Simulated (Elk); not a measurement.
# Does EuZn2As2 carry moments in Elk?

Wanted: the moments of EuZn2As2 and the energy gained by spin polarisation.

Program: Elk 11.2.3 (patched build). Level of theory: PBE; all-electron APW+lo, Dirac cores, scalar-relativistic bands. Results are calculated unless marked as measured.

**Measured values to reproduce.**

For EuZn2As2, trigonal (single crystal from Sn flux, 2 K), “Canted antiferromagnetic order in EuZn2As2 single crystals” (2022, pmc:9427830) gives, by VSM magnetization: moment (saturation moment per Eu) 7 μB [field-saturated moment, given as a rounded value matching the Eu2+ expectation].

### 1. Starting point

Symmetry: P-3m1, No. 164, trigonal system. Conventional cell: a = 4.207 Å, b = 4.207 Å, c = 7.088 Å, α = 90.00°, β = 90.00°, γ = 120.00°. Nearest to Eu lie 6 As at 3.08 Å. Nearest to Zn lie 4 As at 2.53 to 2.59 Å. Nearest to As lie 4 Zn at 2.53 to 2.59 Å and 3 Eu at 3.08 Å. Farther neighbours are not listed.

The cell comes from a database of computed structures and need not be the stable phase.

### 2. Run 1 (ferro +)

Parallel moments need no larger cell; this start tests for a ferromagnetic state only.

The last three numbers of an atom's line are a seed field in its sphere. It points against the wanted moment and shrinks by the factor reducebf each loop.

Input file elk.in:

```
tasks
  0

xctype
  20

reducebf
  0.6

epsengy
  1e-05

maxscl
  100

rgkmax
  7.0

nempty
  12

swidth
  0.003

lmaxi
  3

spinpol
  .true.

sppath
  './'

avec
  7.95009116874 0.00000000000 0.00000000000
  -3.97504558428 6.88498091440 0.00000000000
  0.00000000000 0.00000000000 13.39361806701

atoms
  3
  'Eu.in'
  1
  0.0000000000 0.0000000000 0.0000000000   0.000000 0.000000 -0.750000
  'Zn.in'
  2
  0.6666666700 0.3333333300 0.3675067300   0.000000 0.000000 0.000000
  0.3333333300 0.6666666700 0.6324932700   0.000000 0.000000 0.000000
  'As.in'
  2
  0.6666666700 0.3333333300 0.7330531300   0.000000 0.000000 0.000000
  0.3333333300 0.6666666700 0.2669468700   0.000000 0.000000 0.000000

ngridk
  8 8 4
```

Started as:

```sh
$ OMP_NUM_THREADS=2 elk
```

Numbers of over 12 decimals in the logs are rounded to 6 here.

What it wrote:

```text
┌─────────────────────────┐
│ Elk code version 11.2.3 │
└─────────────────────────┘

All units are atomic (Hartree, Bohr, etc.)

┌─────────────────────────────────────────────────┐
│ Ground-state run starting from atomic densities │
└─────────────────────────────────────────────────┘

Lattice vectors :
   7.950091169       0.000000000       0.000000000
  -3.975045584       6.884980914       0.000000000
   0.000000000       0.000000000       13.39361807

Reciprocal lattice vectors :
  0.7903287112      0.4562964941      -0.000000000
   0.000000000      0.9125929883       0.000000000
   0.000000000      -0.000000000      0.4691178497

Unit cell volume      :    733.1161050
Brillouin zone volume :   0.3383505174

Muffin-tin inner radius fraction :   0.1000000000E-01

Nuclei treated as point charges

Species : 1 (Eu)
 parameters loaded from : Eu.in
 name : europium
 nuclear charge    :   -63.00000000
 electronic charge :    63.00000000
 atomic mass :    277013.4259
 muffin-tin radius :    2.800000000
 number of radial points in muffin-tin :   1393
 inner part over the whole radius :   0.9899008687E-02
 number on inner part of muffin-tin    :    997
 approximate nuclear radius :   0.9548609764E-04
 number of mesh points to nuclear radius :    510
 atomic positions (lattice), magnetic fields (Cartesian) :
  1 :   0.00000000  0.00000000  0.00000000    0.00000000  0.00000000 -0.75000000

Species : 2 (Zn)
 parameters loaded from : Zn.in
 name : zinc
 nuclear charge    :   -30.00000000
 electronic charge :    30.00000000
 atomic mass :    119233.3130
 muffin-tin radius :    2.366757492
 number of radial points in muffin-tin :    993
 inner part over the whole radius :   0.9884338486E-02
 number on inner part of muffin-tin    :    701
 approximate nuclear radius :   0.7484757725E-04
 number of mesh points to nuclear radius :    338
 atomic positions (lattice), magnetic fields (Cartesian) :
  1 :  -0.33333333  0.33333333  0.36750673    0.00000000  0.00000000  0.00000000
  2 :   0.33333333 -0.33333333 -0.36750673    0.00000000  0.00000000  0.00000000

Species : 3 (As)
 parameters loaded from : As.in
 name : arsenic
 nuclear charge    :   -33.00000000
 electronic charge :    33.00000000
 atomic mass :    136573.7220
 muffin-tin radius :    2.366757492
 number of radial points in muffin-tin :    993
 inner part over the whole radius :   0.9902458642E-02
 number on inner part of muffin-tin    :    702
 approximate nuclear radius :   0.7712558785E-04
 number of mesh points to nuclear radius :    342
 atomic positions (lattice), magnetic fields (Cartesian) :
  1 :  -0.33333333  0.33333333 -0.26694687    0.00000000  0.00000000  0.00000000
  2 :   0.33333333 -0.33333333  0.26694687    0.00000000  0.00000000  0.00000000

Total number of atoms per unit cell :    5
Total muffin-tin volume :    314.0836860
 ratio of muffin-tin to unit cell volume :   0.4284228430

Spin treatment :
 spin-polarised
 global magnetic field (Cartesian) :    0.000000000       0.000000000       0.000000000
 collinear magnetisation in z-direction

Number of Bravais lattice symmetries :   24
Number of crystal symmetries         :   12
Crystal has inversion symmetry
Real symmetric eigensolver will be used

k-point grid :      8     8     4
k-point offset :    0.000000000       0.000000000       0.000000000
k-point set is reduced with full crystal symmetry group
Total number of k-points :       35

Muffin-tin radius times maximum |G+k| :    7.000000000
 using average radius
Maximum |G+k| for APW functions       :    2.853176367
Maximum (1/2)|G+k|²                   :    4.070307692
Maximum |G| for potential and density :    12.00000000
Constant for pseudocharge density :    8
 order of it for each species :   15  15  15
 order of it for pair densities of each species (exact exchange by exxq0 0: 15) :   13   9   9
Radial integration step length :    1

G-vector grid sizes :     32    32    54
Number of G-vectors :    21387

Maximum angular momentum used for
 APW functions            :    8
 outer part of muffin-tin :    6
 inner part of muffin-tin :    3

Total nuclear charge    :   -189.0000000
Total core charge       :    106.0000000
Total valence charge    :    83.00000000
Total excess charge     :    0.000000000
Total electronic charge :    189.0000000

Effective Wigner radius, rₛ :   0.9747070685

Number of empty states         :     60
Total number of valence states :    204
Total number of core states    :    106

Third-order local-orbitals added for an l without core states : T
Total number of local-orbitals :    118

Exchange-correlation functional :     20     0     0
 Perdew-Burke-Ernzerhof, Phys. Rev. Lett. 77, 3865 (1996)
 gradient requirement :    1
 generalised gradient approximation (GGA)

Smearing type :    3
 Fermi-Dirac
Smearing width :   0.3000000000E-02
Effective electronic temperature (K) :    947.3250744

Mixing type :    3
 Broyden mixing, J. Phys. A: Math. Gen. 17, L317 (1984)

Kohn-Sham potential initialised from atomic data

┌──────────────────────────────┐
│ Self-consistent loop started │
└──────────────────────────────┘

┌─────────────────┐
│ Loop number : 1 │
└─────────────────┘

Energies :
 Fermi                       :     0.159073
 sum of occupied eigenvalues :     -11361.912624198
 electron kinetic            :      20061.832463928
 core electron kinetic       :      19107.753886921
 Coulomb                     :     -38476.034903457
 Coulomb potential           :     -30736.969271823
 nuclear-nuclear             :     -2022.8727140633
 electron-nuclear            :     -42212.914140412
 Hartree                     :      5759.7519510188
 Madelung                    :     -23107.550267545
 xc potential                :     -686.31536921090
 xc effective B-field        :    -0.457698
 external B-field            :      0.000000
 exchange                    :     -543.45307238777
 correlation                 :     -9.703257
 electron entropic           :    -0.67932743452880E-02
 total energy                :     -18967.365561971
 (external B-field energy excluded from total)

Density of states at Fermi energy :    214.5338065
 (states/Hartree/unit cell)

Estimated indirect band gap :   0.2160244683E-03
 from k-point 3 to k-point 11
Estimated direct band gap   :   0.3278095003E-02
 at k-point 17

Charges :
 core                        :    106.0000000
 valence                     :    83.00000000
 interstitial                :    7.731756085
 muffin-tins (core leakage)
  species : 1 (Eu)
   atom 1                    :    60.45635502     (  0.1929778811E-04)
  species : 2 (Zn)
   atom 1                    :    28.67290198     (  0.1037250553E-03)
   atom 2                    :    28.67290198     (  0.1037250553E-03)
  species : 3 (As)
   atom 1                    :    31.73304246     (  0.1762960131E-03)
   atom 2                    :    31.73304246     (  0.1762960131E-03)
 total in muffin-tins        :    181.2682439
 total calculated charge     :    188.9987584
 total charge                :    189.0000000
 error                       :   0.1241629513E-02

Moments :
 interstitial                :   0.3256326622
 muffin-tins
  species : 1 (Eu)
   atom 1                    :    6.025506516
  species : 2 (Zn)
   atom 1                    :   0.1600529080E-01
   atom 2                    :   0.1600529080E-01
  species : 3 (As)
   atom 1                    :   0.3450121574E-02
   atom 2                    :   0.3450121574E-02
 total in muffin-tins        :    6.064417341
 total moment                :    6.390050003

┌─────────────────┐
│ Loop number : 2 │
└─────────────────┘

Energies :
 Fermi                       :     0.155659
 sum of occupied eigenvalues :     -11362.209553437
 electron kinetic            :      20063.302193332
 core electron kinetic       :      19105.693999112
 Coulomb                     :     -38479.697854768
 Coulomb potential           :     -30730.460817554
 nuclear-nuclear             :     -2022.8727140633
 electron-nuclear            :     -42226.757280021
 Hartree                     :      5769.9321393163
 Madelung                    :     -23114.467445991
 xc potential                :     -694.57266561614
 xc effective B-field        :    -0.487947
 external B-field            :      0.000000
 exchange                    :     -543.74963209534
 correlation                 :     -9.704807
 electron entropic           :    -0.57048254728193E-02
 total energy                :     -18969.855805438
 (external B-field energy excluded from total)

Density of states at Fermi energy :    172.5214604
 (states/Hartree/unit cell)

Estimated indirect band gap :   0.5285365145E-03
 from k-point 3 to k-point 33
Estimated direct band gap   :   0.3274697951E-02
 at k-point 2

Charges :
 core                        :    106.0000000
 valence                     :    83.00000000
 interstitial                :    7.629617028
 muffin-tins (core leakage)
  species : 1 (Eu)
   atom 1                    :    60.62217716     (  0.1914479157E-04)
  species : 2 (Zn)
   atom 1                    :    28.66162084     (  0.1035522629E-03)
   atom 2                    :    28.66162084     (  0.1035522629E-03)
  species : 3 (As)
   atom 1                    :    31.71248206     (  0.1763680287E-03)
   atom 2                    :    31.71248206     (  0.1763680287E-03)
 total in muffin-tins        :    181.3703830
 total calculated charge     :    188.9987822
 total charge                :    189.0000000
 error                       :   0.1217801865E-02

Moments :
 interstitial                :   0.3097363729
 muffin-tins
  species : 1 (Eu)
   atom 1                    :    6.216342222
  species : 2 (Zn)
   atom 1                    :   0.1483020038E-01
   atom 2                    :   0.1483020038E-01
  species : 3 (As)
   atom 1                    :   0.1227593814E-02
   atom 2                    :   0.1227593814E-02
 total in muffin-tins        :    6.248457811
 total moment                :    6.558194184

RMS change in Kohn-Sham potential (target) :    2.458511322     (  0.1000000000E-05)
Absolute change in total energy (target)   :    2.490243468     (  0.1000000000E-04)

[... loops 3 to 24 left out ...]

┌──────────────────┐
│ Loop number : 25 │
└──────────────────┘

Energies :
 Fermi                       :     0.236803
 sum of occupied eigenvalues :     -11346.060286962
 electron kinetic            :      20082.585222009
 core electron kinetic       :      19107.529096596
 Coulomb                     :     -38494.781606194
 Coulomb potential           :     -30705.487324952
 nuclear-nuclear             :     -2022.8727140633
 electron-nuclear            :     -42281.708256616
 Hartree                     :      5809.7993644859
 Madelung                    :     -23142.037943718
 xc potential                :     -722.56285358148
 xc effective B-field        :    -0.595330
 external B-field            :      0.000000
 exchange                    :     -545.10011626567
 correlation                 :     -9.715065
 electron entropic           :    -0.13356613759483E-02
 total energy                :     -18967.012900994
 (external B-field energy excluded from total)

Density of states at Fermi energy :    33.24887061
 (states/Hartree/unit cell)

Estimated indirect band gap :   0.1713736171E-02
 from k-point 15 to k-point 4
Estimated direct band gap   :   0.1116842147E-01
 at k-point 5

Charges :
 core                        :    106.0000000
 valence                     :    83.00000000
 interstitial                :    7.178688826
 muffin-tins (core leakage)
  species : 1 (Eu)
   atom 1                    :    61.12853767     (  0.1822706493E-04)
  species : 2 (Zn)
   atom 1                    :    28.84487636     (  0.9867682924E-04)
   atom 2                    :    28.84487636     (  0.9867682924E-04)
  species : 3 (As)
   atom 1                    :    31.50151039     (  0.1757723493E-03)
   atom 2                    :    31.50151039     (  0.1757723493E-03)
 total in muffin-tins        :    181.8213112
 total calculated charge     :    188.9989160
 total charge                :    189.0000000
 error                       :   0.1084048948E-02

Moments :
 interstitial                :   0.2033359899
 muffin-tins
  species : 1 (Eu)
   atom 1                    :    6.824770728
  species : 2 (Zn)
   atom 1                    :  -0.1439733240E-02
   atom 2                    :  -0.1439733240E-02
  species : 3 (As)
   atom 1                    :  -0.3050956000E-01
   atom 2                    :  -0.3050956000E-01
 total in muffin-tins        :    6.760872141
 total moment                :    6.964208131

RMS change in Kohn-Sham potential (target) :   0.1124254157E-07 (  0.1000000000E-05)
Absolute change in total energy (target)   :   0.2012471668E-05 (  0.1000000000E-04)

Convergence targets achieved

┌──────────────────┐
│ Loop number : 26 │
└──────────────────┘
```

Elapsed: 30 min, on 2 threads of Arm Neoverse N1, shared host; peak memory 0.42 GiB.

Spin moment in the muffin-tin sphere by atom:

```csv
atom,spin moment in the muffin-tin sphere (μB)
Eu1,6.82
Zn2,0.00
Zn3,0.00
As4,-0.03
As5,-0.03
```

Read from the output:

```yaml
density_of_states_at_the_fermi_level: 1.222 states/eV/cell
moment_between_the_spheres: 0.2033 μB
magnetization: 6.964 μB
final_state: ferromagnetic
```

After 25 cycles the largest moment stands at 6.82 μB.

[end of part 1 of 2]

[Logs and program files are shortened in this print: banners, set-up blocks, solver, clock and traceback lines can be left out without a mark of their own.]

[Logs are printed without paths, hosts, clocks, repeated set-up lines and the standing remarks that a program may print on its own settings, such as how far it seeks lower states.]

[Hosts, paths, dates, database ids (printed as entryN), source tags and the programs' standing remarks are cut or masked in the printed files.]

[Where a cell is said to come from a database of computed structures, the database is the Materials Project.]
